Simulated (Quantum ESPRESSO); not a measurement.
# Monolayer H-MoTe2, strain -1 %: surface electronic structure, part 5 of 5

Aim: the bands that angle-resolved photoemission would see on monolayer H-MoTe2, strain -1 %, and the vacuum level. Spin–orbit coupling is left out of the bands unless a step names it.

Quantum ESPRESSO 7.5; DFT, PBEsol, plane waves, ultrasoft GBRV pseudopotentials, scalar-relativistic.

So far, gap on the k-mesh (eV): step 3 (relaxation) 1.22; step 4 (self-consistent run) 1.22.

### Step 6. Bands by layer (continued)

A(k,E), top over k along the path and E. Zero: valence-band maximum.

Ten even steps from '_' (0.01 eV⁻¹) to '@' (1.68 eV⁻¹), each cell a mean:
```
__......________....::------::..........::::----::::::....__
________..::::::::--++%%@@%%++--::::........::--==::..______
________________..--++==--==**--::____........__..::________
__....________..--==::______::==--==--..____________::....__
::::::::::::----==..__________..--::::::..............::::::
____........::::__________________..::......________________
____________________________________________________________
____________________________________________________________
______....______________________________..::::::::......____
________..::----------------------::::::..........__________
______..::::::::::::..........::--==--::....____....________
::::::..............::------::..__..::----::::::::----::::::
______..::....::..::::......::::..____..............::..____
------==::::::--::______________::::______________..::==----
--====--------..__________________..--::............::------
::::....::::..______________________..--::..____________::::
--::::::::......__________________......::::..______......--
--==--::..______......______......______::..::::::::::--==--
______________________......______________..::..::::::..____
______________________________________________....__________
____________________________________________________________
____________________________________________________________
```
Columns: k along the path (Å⁻¹) from 0 to 2.85; rows upwards: E (eV) from -7.15 to 4.16.

A(k,E), middle over k along the path and E. Zero: valence-band maximum.

Values in eV⁻¹, 12 rows by 16 columns, each cell a mean:
```
0.18 0.24 0.22 0.19 0.15 0.17 0.32 0.24 0.14 0.16 0.18 0.28 0.55 0.45 0.28 0.18
0.48 0.20 0.12 0.11 0.24 0.39 0.18 0.30 0.35 0.25 0.25 0.22 0.17 0.26 0.34 0.49
0.49 0.98 0.88 0.70 0.49 0.09 0.02 0.03 0.27 0.50 0.62 0.85 0.98 1.00 0.86 0.47
0.46 0.23 0.31 0.25 0.06 0.03 0.03 0.03 0.04 0.11 0.17 0.16 0.18 0.17 0.25 0.46
0.58 0.51 0.40 0.24 0.14 0.17 0.19 0.18 0.14 0.10 0.17 0.22 0.19 0.33 0.50 0.58
0.08 0.13 0.22 0.46 0.73 0.85 0.93 0.88 0.89 0.82 0.65 0.44 0.35 0.20 0.09 0.07
0.18 0.13 0.18 0.24 0.41 0.84 0.95 0.92 0.54 0.26 0.30 0.31 0.30 0.26 0.21 0.18
0.33 0.43 0.37 0.39 0.39 0.10 0.06 0.07 0.25 0.35 0.11 0.15 0.21 0.30 0.34 0.32
0.16 0.13 0.25 0.32 0.09 0.04 0.03 0.03 0.05 0.21 0.36 0.26 0.23 0.20 0.17 0.17
0.18 0.19 0.17 0.14 0.30 0.31 0.27 0.29 0.32 0.24 0.19 0.13 0.07 0.08 0.15 0.17
0.02 0.02 0.02 0.01 0.02 0.05 0.10 0.07 0.03 0.02 0.02 0.06 0.10 0.09 0.04 0.02
0.01 0.01 0.01 0.01 0.01 0.01 0.01 0.01 0.01 0.01 0.01 0.01 0.01 0.01 0.01 0.01
```
Columns: k along the path (Å⁻¹) from 0 to 2.85; rows upwards: E (eV) from -7.15 to 4.16.

Peaks of A(k,E) at the labelled points: for each region the eleven nearest the zero at most, each over 6 % of that point's highest, and the highest may be left out; weight and spread sum the levels within three half widths or 0.3 eV, so near peaks share levels. Peaks of the spectral function, the first 40 of 73 rows:

| point | weight on | E (eV) | A (1/eV) | weight near the peak | rms spread of levels (eV) |
| --- | --- | --- | --- | --- | --- |
| K | total | -4.65 | 3.502 | 2 | 0.078 |
| K | total | -4.01 | 2.468 | 1 | 0 |
| K | total | -3.07 | 3.422 | 2 | 0.081 |
| K | total | -1.83 | 2.236 | 1 | 0 |
| K | total | 0.01 | 2.208 | 1 | 0 |
| K | total | 1.23 | 2.362 | 1 | 0 |
| K | total | 1.75 | 2.381 | 1 | 0 |
| K | total | 2.65 | 2.244 | 1 | 0 |
| K | top | -4.63 | 1.07 | 0.604 | 0.078 |
| K | top | -4.01 | 0.76 | 0.307 | 0 |
| K | top | -3.11 | 1.176 | 0.661 | 0.079 |
| K | top | -1.83 | 0.615 | 0.276 | 0 |
| K | top | 0.01 | 0.243 | 0.107 | 0 |
| K | top | 1.25 | 0.157 | 0.047 | 0 |
| K | top | 1.75 | 0.597 | 0.27 | 0 |
| K | top | 2.65 | 0.31 | 0.133 | 0 |
| K | middle | -4.71 | 0.343 | 0.179 | 0.073 |
| K | middle | -4.01 | 0.335 | 0.139 | 0 |
| K | middle | -2.97 | 0.745 | 0.351 | 0.035 |
| K | middle | -1.83 | 0.4 | 0.174 | 0 |
| K | middle | 0.01 | 1.42 | 0.655 | 0 |
| K | middle | 1.23 | 1.308 | 0.579 | 0 |
| K | middle | 1.75 | 0.698 | 0.263 | 0 |
| K | middle | 2.65 | 1.205 | 0.549 | 0 |
| Γ | total | -5.19 | 2.144 | 1 | 0 |
| Γ | total | -1.89 | 3.198 | 3 | 0.139 |
| Γ | total | -1.65 | 4.878 | 3 | 0.139 |
| Γ | total | -0.83 | 5.097 | 3 | 0.107 |
| Γ | total | 3.27 | 5.421 | 4 | 0.139 |
| Γ | total | 3.53 | 5.617 | 5 | 0.24 |
| Γ | total | 3.89 | 3.197 | 3 | 0.176 |
| Γ | top | -5.19 | 0.474 | 0.221 | 0 |
| Γ | top | -1.93 | 0.786 | 0.494 | 0.14 |
| Γ | top | -1.67 | 0.538 | 0.494 | 0.14 |
| Γ | top | -0.81 | 0.695 | 0.448 | 0.112 |
| Γ | top | 3.27 | 1.893 | 1.44 | 0.139 |
| Γ | top | 3.53 | 1.999 | 1.645 | 0.213 |
| Γ | middle | -5.19 | 0.808 | 0.377 | 0 |
| Γ | middle | -1.63 | 2.626 | 1.259 | 0.062 |
| Γ | middle | -0.83 | 1.61 | 0.892 | 0.102 |

States with weight above 0.08 nearest the zero at K of the zone, within the window kept, -5.7 to 4.2 eV (levels that the program groups as degenerate share a row):

| E (eV) | weight, total | weight, top | weight, middle |
| --- | --- | --- | --- |
| -4.74 | 1.00 | 0.28 | 0.12 |
| -4.59 | 1.00 | 0.33 | 0.06 |
| -4.01 | 1.00 | 0.31 | 0.14 |
| -3.14 | 1.00 | 0.41 | 0.02 |
| -2.98 | 1.00 | 0.25 | 0.33 |
| -1.83 | 1.00 | 0.28 | 0.17 |
| 0.00 | 1.00 | 0.11 | 0.66 |
| 1.22 | 1.00 | 0.05 | 0.58 |
| 1.75 | 1.00 | 0.27 | 0.26 |
| 2.66 | 1.00 | 0.13 | 0.55 |

States with weight above 0.08 nearest the zero at Γ of the zone, within the window kept, -5.7 to 4.2 eV (levels that the program groups as degenerate share a row):

| E (eV) | weight, total | weight, top | weight, middle |
| --- | --- | --- | --- |
| -5.19 | 1.00 | 0.22 | 0.38 |
| -1.94 | 1.00 | 0.33 | 0.06 |
| -1.64 | 2.00 | 0.17 | 1.20 |
| -0.83 | 2.00 | 0.25 | 0.64 |
| -0.61 | 1.00 | 0.20 | 0.25 |
| 3.26 | 2.00 | 0.70 | 0.19 |
| 3.54 | 2.00 | 0.74 | 0.30 |
| 3.91 | 1.00 | 0.20 | 0.01 |

States with weight above 0.08 nearest the zero at M of the zone, within the window kept, -5.7 to 4.2 eV (levels that the program groups as degenerate share a row):

| E (eV) | weight, total | weight, top | weight, middle |
| --- | --- | --- | --- |
| -3.44 | 1.00 | 0.22 | 0.39 |
| -2.32 | 1.00 | 0.20 | 0.22 |
| -1.76 | 1.00 | 0.30 | 0.14 |
| -0.81 | 1.00 | 0.17 | 0.38 |
| -0.20 | 1.00 | 0.33 | 0.12 |
| 1.56 | 1.00 | 0.06 | 0.74 |
| 1.80 | 1.00 | 0.13 | 0.49 |
| 3.29 | 1.00 | 0.24 | 0.20 |
| 3.77 | 1.00 | 0.33 | 0.20 |
| 3.93 | 1.00 | 0.23 | 0.35 |

### Step 7. Summary of results

```yaml
ionisation_potential: 4.88 eV
electron_affinity_kohn_sham: 3.68 eV
```

The valence top of monolayer H-MoTe2, strain -1 % lies 4.88 eV below the vacuum and the lowest empty level 3.68 eV. The gap on the path is nearly direct (the least direct gap, at K, is within 0.03 eV). The scalar-relativistic gap is 0.54 eV wider than in the crystal as given, the usual direction, since the bands that disperse along the stacking narrow in few sheets; relaxation of the sheet may add to it. The strain counts from the parent's lattice, not from this functional's own. Where the k-mesh misses a band edge that the path finds, ionisation potential and affinity are moved to the path's edges (step: bands potential). Spin–orbit coupling is left out, which matters for the heavy atoms here. The affinity uses the Kohn–Sham gap, which is too small, so the true affinity is lower and the true ionisation potential usually higher.

Wall times in the study that this comes from, which may hold more runs than are used here (Te2Mo, cutoff 544.2 eV), on shared hosts:

| program | run | level | atoms | k-mesh | hardware | wall time |
| --- | --- | --- | --- | --- | --- | --- |
| Quantum ESPRESSO's pw.x | SCF | PBEsol | 6 | 12×12×2 | 4 MPI ranks of Intel Xeon at 2.50GHz (Skylake/Cascade Lake) | 92 s |
| Quantum ESPRESSO's projwfc.x | projections | PBEsol | 6 | 12×12×2 | 4 MPI ranks of Intel Xeon at 2.50GHz (Skylake/Cascade Lake) | 7.3 s |
| Quantum ESPRESSO's pw.x | relaxation of atoms | PBEsol+D3(BJ) | 3 | 6×6×1 | 4 MPI ranks of Intel Xeon at 2.50GHz (Skylake/Cascade Lake) | 1.8 min |
| Quantum ESPRESSO's pw.x | SCF | PBEsol | 3 | 12×12×1 | 4 MPI ranks of Intel Xeon at 2.50GHz (Skylake/Cascade Lake) | 79 s |
| Quantum ESPRESSO's pp.x and average.x | post-processing | PBEsol | 3 | 12×12×1 | 1 thread of Intel Xeon at 2.50GHz (Skylake/Cascade Lake) | 6.6 s |
| Quantum ESPRESSO's pw.x | bands at fixed density | PBEsol | 3 | – | 4 MPI ranks of Intel Xeon at 2.50GHz (Skylake/Cascade Lake) | 59 s |

Each time is that of one step. Some steps read the files of earlier runs, which need not all be listed here.

[Logs are printed without paths, hosts, clocks, repeated set-up lines and the standing remarks that a program may print on its own settings, such as how far it seeks lower states.]

[Hosts, paths, dates, database ids (printed as entryN), source tags and the programs' standing remarks are cut or masked in the printed files.]

[Maps of the electrostatic potential energy from the unnamed code leave out the sawtooth potential of an applied field or a dipole correction, so their vacuum need not be flat; work functions include it.]
